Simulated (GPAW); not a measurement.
**Energy-loss spectra of TaF3 at finite momentum**

What would EELS show for TaF3 at finite q?

Main program and level: GPAW 26.7.0; DFT, RPBE, plane-wave PAW (GPAW data sets), scalar-relativistic, RPA, finite momentum transfer.

## Step 1: Set-up

The structure is cubic, space group Pm-3m (No. 221). Conventional cell: a = 3.901 Å, b = 3.901 Å, c = 3.901 Å, α = 90.00°, β = 90.00°, γ = 90.00°. Nearest to Ta lie 6 F at 1.95 Å. Nearest to F lie 2 Ta at 1.95 Å. Farther neighbours and most contacts between anions are not listed.

## Step 2: Ground state

The self-consistent density comes first; it also tells whether there is a gap, which decides the occupations and the need for a Drude term.

This step: DFT, RPBE, plane-wave PAW (GPAW data sets), scalar-relativistic, ground state (GPAW 26.7.0).

gs.py

```python
from ase import Atoms
from ase.dft.bandgap import bandgap
from gpaw import GPAW, PW, FermiDirac

atoms = Atoms(['Ta', 'F', 'F', 'F'],
              cell=[[3.90120000, 0.00000000, 0.00000000],
                    [0.00000000, 3.90120000, 0.00000000],
                    [0.00000000, 0.00000000, 3.90120000]],
              scaled_positions=[[0.00000000, 0.00000000, 0.00000000],
                                [0.00000000, 0.00000000, 0.50000000],
                                [0.00000000, 0.50000000, 0.00000000],
                                [0.50000000, 0.00000000, 0.00000000]],
              pbc=[True, True, True])
atoms.calc = GPAW(mode=PW(450), xc='RPBE', kpts={'size': (6, 6, 6), 'gamma': True},
                  occupations=FermiDirac(0.05), maxiter=150, txt='gs.txt')
print('energy (eV)', atoms.get_potential_energy())
print('Fermi level (eV)', atoms.calc.get_fermi_level())
print('valence electrons', atoms.calc.get_number_of_electrons())
print('gap (eV)', bandgap(atoms.calc, output=None)[0])
print('direct gap (eV)', bandgap(atoms.calc, direct=True, output=None)[0])
atoms.calc.write('gs.gpw')
```

Command:

```
OMP_NUM_THREADS=1 python gs.py
```

Numbers of over 12 decimals in the logs are rounded to 6 here.

Output:

```text
__  _  _
 | _ |_)|_||  |
 |__||  | ||/\| - 26.7.0

Versions:
  Python: 3.12.14
  ASE:    3.29.0
  Numpy:  2.5.5
  Scipy:  1.18.1
  Libxc:  7.0.0

Input parameters:
  mode=PW(ecut=450.000000),
  kpts=MonkhorstPack(size=(6, 6, 6), gamma=True),
  maxiter=150,
  occupations=Occupations(name='fermi-dirac', width=0.05, fixmagmom=False),
  xc=XC(name='RPBE')

Diagonalizing LCAO Hamiltonian
Converting LCAO to pw mode
[...]
| band index |      eig [eV] | occ [0-2] |
|          0 |       -62.391 |     2.000 |
|        ... |               |           |
|         12 |        -1.648 |     2.000 |
|         13 |        -1.599 |     2.000 |
[...]
|         23 |        17.233 |     0.000 |
|         24 |        17.233 |     0.000 |

No gap
No difference between direct/indirect transitions

--- standard output ---
energy (eV) -21.434459
Fermi level (eV) 7.704654
valence electrons 34.0
gap (eV) 0.0
direct gap (eV) 0.0
[key lines of the parts left out:]
Converged in 9 steps
Free energy:     -21.446145
dipole moment: (-37.149739, -37.149739, -37.149739)  # |e|*Ang
```

Elapsed: 8.8 s, on 1 thread of Arm Neoverse V2, shared host; peak memory 0.15 GiB.

Numbers from this step:

| Property | Result |
| --- | --- |
| energy | -21.43 eV |
| Fermi energy | 7.705 eV |
| electrons | 34 |

There are states at the Fermi level within the smearing, so the occupations stay smeared.

## Step 3: Bands for the response

At the fixed density, many empty bands are solved on the mesh of the response, since the spectrum sums over them.

This step: DFT, RPBE, plane-wave PAW (GPAW data sets), scalar-relativistic, bands at fixed density (GPAW 26.7.0).

nscf.py

```python
from ase.dft.bandgap import bandgap
from gpaw import GPAW, FermiDirac

calc = GPAW('gs.gpw').fixed_density(kpts={'size': (8, 8, 8), 'gamma': True}, nbands=53, convergence={'bands': 47},
                                    occupations=FermiDirac(0.05), txt='nscf.txt')
print('gap (eV)', bandgap(calc, output=None)[0])
print('direct gap (eV)', bandgap(calc, direct=True, output=None)[0])
print('top band over the Fermi level (eV)', min(calc.get_eigenvalues(kpt=k)[46] for k in range(len(calc.get_ibz_k_points()))) - calc.get_fermi_level())
calc.write('full.gpw', mode='all')
```

Command:

```
OMP_NUM_THREADS=1 python nscf.py
```

Output:

```text
Diagonalizing LCAO Hamiltonian
Converting LCAO to pw mode
convergence criteria:
- Maximum integral of absolute [eigenst]ate change: 4e-08 eV^2 / valence electron
maximum number of iterations: 150

SCF iterations
|iter     |      energy | eigst |  dens |
|iter:   1||             | +3.27 |       |
|iter:   2||             | +2.00 |       |
|iter:   3||             | +0.90 |       |
[...]
|iter:  12||             | -6.79 |       |
|iter:  13||             | -7.27 |       |
|iter:  14||             | -7.73c|       |
SCF steps: 14
  __  _  _
 | _ |_)|_||  |
 |__||  | ||/\| - 26.7.0

Versions:
  Python: 3.12.14
  ASE:    3.29.0
  Numpy:  2.5.5
  Scipy:  1.18.1
  Libxc:  7.0.0

Input parameters:
  mode=PW(ecut=450.000000),
  convergence={'bands': 47},
  gpts=array([20, 20, 20]),
  kpts=MonkhorstPack(size=(8, 8, 8), gamma=True),
  maxiter=150,
  nbands=53,
  occupations=Occupations(name='fermi-dirac', width=0.05, fixmagmom=False),
  parallel={},
  xc=XC(name='RPBE')

--- standard output ---
gap (eV) 0.0
direct gap (eV) 0.0
top band over the Fermi level (eV) 28.860725
```

Elapsed: 37 s, on 1 thread; peak memory 0.19 GiB.

## Step 4: Loss at finite momentum

At finite momentum transfer the loss function −Im 1/ε shows plasmons and single-particle transitions.

This step: DFT, RPBE, plane-wave PAW (GPAW data sets), scalar-relativistic, RPA, finite momentum transfer (GPAW 26.7.0).

eels.py

```python
import numpy as np
from gpaw.response.df import DielectricFunction

df = DielectricFunction('full.gpw', frequencies={'type': 'nonlinear', 'domega0': 0.03, 'omega2': 8},
                        ecut=50,
                        eta=0.1,
                        nbands=47,
                        txt='df.txt')
for i, q_c in enumerate([[0.1250000000, 0.1250000000, 0.0000000000], [0.3750000000, 0.3750000000, 0.0000000000], [0.5000000000, 0.5000000000, 0.0000000000], [0.7500000000, 0.7500000000, 0.0000000000], [1.0000000000, 1.0000000000, 0.0000000000]]):
    df.get_eels_spectrum(xc='RPA', q_c=np.array(q_c), filename=f'eels_{i}.csv')
```

Command:

```
OMP_NUM_THREADS=1 python eels.py
```

Output:

```text
Using integrator: PointIntegrator
NonLinearFrequencyDescriptor(from 0.000 to 102.839 eV, 543 points)
Nonperiodic BCs:  [False False False]
Using integrator: PointIntegrator
NonLinearFrequencyDescriptor(from 0.000 to 102.839 eV, 543 points)
Nonperiodic BCs:  [False False False]
Using integrator: PointIntegrator

Calculating chi0 body with:
    Ground state adapter containing:
    Number of spins: 1
    Number of kpoints: 512
    Number of irreducible kpoints: 35
    Number of completely occupied states: 16
    Number of partially occupied states: 20

    Linear response parametrization:
    q_c: [0.125, 0.125, 0.0]
    Number of frequency points: 543
    Planewave cutoff: 50.0
    Number of bands: 47
    Number of planewaves: 45
    Broadening (eta): 0.1

Integrating chi0 body.

Symmetries of q_c:
    Direct symmetries (Uq -> q): 4
    Indirect symmetries (TUq -> q): 0
In total 4 allowed symmetries.

180 groups of equivalent kpoints. 64.84375% reduction.

Integral kind: spectral function
```

Wall time 39 s (1 thread); peak memory 0.3 GiB.

Numbers from this step:

```
centre of weight of the strongest loss peak in the window : 3.599 eV
```

The loss function −Im 1/ε(q,E) has structure finer than the step of the table below, so its rows give means over 2 eV, whole bins alone (the curve runs from 0 to 28.7 eV). Peaks (eV: height): q = 0.28 Å⁻¹ 3.6: 5.13, 15.7: 1.18, 22.0: 1.15; q = 0.85 Å⁻¹ 3.7: 1.77, 22.3: 0.839; q = 1.14 Å⁻¹ 3.8: 0.723, 18.3: 0.464, 19.2: 0.543, 22.9: 0.734; q = 1.71 Å⁻¹ 3.6: 0.0922, 12.8: 0.191, 23.4: 0.478.

The momentum lies along (0.71, 0.71, 0.00); shown as far as the bands summed reach, 29 eV; sum at mesh points, not converged in k. Loss function −Im 1/ε(q,E) against energy loss; means over each step:

| energy loss (eV) | q = 0.28 Å⁻¹ | q = 0.85 Å⁻¹ | q = 1.14 Å⁻¹ | q = 1.71 Å⁻¹ |
| --- | --- | --- | --- | --- |
| 2 | 0.0522 | 0.0492 | 0.0381 | 0.0237 |
| 4 | 1.01 | 0.431 | 0.206 | 0.0359 |
| 6 | 0.0276 | 0.0474 | 0.0420 | 0.0143 |
| 8 | 0.0294 | 0.0314 | 0.0313 | 0.0197 |
| 10 | 0.207 | 0.166 | 0.119 | 0.0777 |
| 12 | 0.200 | 0.235 | 0.237 | 0.153 |
| 14 | 0.426 | 0.201 | 0.187 | 0.133 |
| 16 | 0.684 | 0.336 | 0.193 | 0.120 |
| 18 | 0.592 | 0.524 | 0.373 | 0.168 |
| 20 | 0.583 | 0.541 | 0.476 | 0.270 |
| 22 | 0.876 | 0.691 | 0.601 | 0.332 |
| 24 | 0.546 | 0.538 | 0.500 | 0.376 |
| 26 | 0.532 | 0.419 | 0.348 | 0.217 |

## Step 5: Loss with ALDA

The adiabatic LDA kernel adds short-range exchange and correlation to the response; in crystals it binds no excitons.

This step: DFT, RPBE, plane-wave PAW (GPAW data sets), scalar-relativistic, linear-response TDDFT with the ALDA kernel, finite momentum transfer (GPAW 26.7.0).

eels.py

```python
import numpy as np
from gpaw.response.df import DielectricFunction

df = DielectricFunction('full.gpw', frequencies={'type': 'nonlinear', 'domega0': 0.03, 'omega2': 8},
                        ecut=50,
                        eta=0.1,
                        nbands=47,
                        txt='df.txt')
for i, q_c in enumerate([[0.0000000000, 0.2500000000, 0.0000000000], [0.0000000000, 0.5000000000, 0.0000000000]]):
    df.get_eels_spectrum(xc='ALDA', q_c=np.array(q_c), filename=f'eels_{i}.csv')
```

Command:

```
OMP_NUM_THREADS=1 python eels.py
```

Output:

```text
Using integrator: PointIntegrator
NonLinearFrequencyDescriptor(from 0.000 to 102.839 eV, 543 points)
Nonperiodic BCs:  [False False False]
Using integrator: PointIntegrator
NonLinearFrequencyDescriptor(from 0.000 to 102.839 eV, 543 points)
Nonperiodic BCs:  [False False False]
Using integrator: PointIntegrator

Calculating chi0 body with:
    Ground state adapter containing:
    Number of spins: 1
    Number of kpoints: 512
    Number of irreducible kpoints: 35
    Number of completely occupied states: 16
    Number of partially occupied states: 20

    Linear response parametrization:
    q_c: [0.0, 0.25, 0.0]
    Number of frequency points: 543
    Planewave cutoff: 50.0
    Number of bands: 47
    Number of planewaves: 40
    Broadening (eta): 0.1

Integrating chi0 body.

Symmetries of q_c:
    Direct symmetries (Uq -> q): 8
    Indirect symmetries (TUq -> q): 0
In total 8 allowed symmetries.

120 groups of equivalent kpoints. 76.5625% reduction.

Integral kind: spectral function
```

Elapsed: 17 s, on 1 thread; peak memory 0.7 GiB.

Numbers from this step:

| Quantity | Value |
| --- | --- |
| centre of weight of the strongest loss peak in the window | 3.443 eV |

The loss function −Im 1/ε(q,E) has structure finer than the step of the table below, so its rows give means over 1 eV, whole bins alone (the curve runs from 0 to 28.7 eV). Peaks (eV: height): q = 0.40 Å⁻¹ 3.4: 4.85, 22.3: 1.19; q = 0.81 Å⁻¹ 3.3: 2.30, 22.4: 0.810.

The momentum lies along (0.00, 1.00, 0.00); shown as far as the bands summed reach, 29 eV; sum at mesh points, not converged in k. Table of loss function −Im 1/ε(q,E) by energy loss; means over each step:

| energy loss (eV) | q = 0.40 Å⁻¹ | q = 0.81 Å⁻¹ |
| --- | --- | --- |
| 1 | 0.0265 | 0.0191 |
| 2 | 0.0356 | 0.0344 |
| 3 | 1.12 | 0.738 |
| 4 | 0.695 | 0.299 |
| 5 | 0.0384 | 0.0310 |
| 6 | 0.0168 | 0.0219 |
| 7 | 0.0248 | 0.0185 |
| 8 | 0.0289 | 0.0217 |
| 9 | 0.0805 | 0.109 |
| 10 | 0.248 | 0.228 |
| 11 | 0.219 | 0.180 |
| 12 | 0.213 | 0.228 |
| 13 | 0.188 | 0.217 |
| 14 | 0.235 | 0.177 |
| 15 | 0.535 | 0.155 |
| 16 | 0.566 | 0.259 |
| 17 | 0.584 | 0.464 |
| 18 | 0.640 | 0.538 |
| 19 | 0.536 | 0.509 |
| 20 | 0.538 | 0.438 |
| 21 | 0.632 | 0.513 |
| 22 | 0.923 | 0.645 |
| 23 | 0.798 | 0.649 |
| 24 | 0.592 | 0.578 |
| 25 | 0.476 | 0.434 |
| 26 | 0.574 | 0.438 |
| 27 | 0.577 | 0.469 |
| 28 | 0.544 | 0.464 |

## Step 6: Results

```
centre of weight of the strongest loss peak in the window (loss at finite momentum, q = 0.28 per Å) : 3.60 eV
centre of weight of the strongest loss peak in the window (loss with ALDA, q = 0.40 per Å)          : 3.44 eV
```

At q = 0.28 Å⁻¹ the loss function has distinct maxima near 3.6 eV, 15.7 eV, 22.1 eV and 25.6 eV. Heights and fine structure depend on the k-mesh and the broadening typed. Spin-orbit coupling is left out although heavy atoms are present. The run has no spin polarisation; a magnetic or correlated state could open a gap and remove the low-energy features. The window ends at 29 eV, and stronger loss can lie above it. 

[Machine, clock and banner lines and Python warnings are left out of the logs.]

[Logs are printed without paths, hosts, clocks, repeated set-up lines and the standing remarks that a program may print on its own settings, such as how far it seeks lower states.]

[Hosts, paths, dates, database ids (printed as entryN), source tags and the programs' standing remarks are cut or masked in the printed files.]
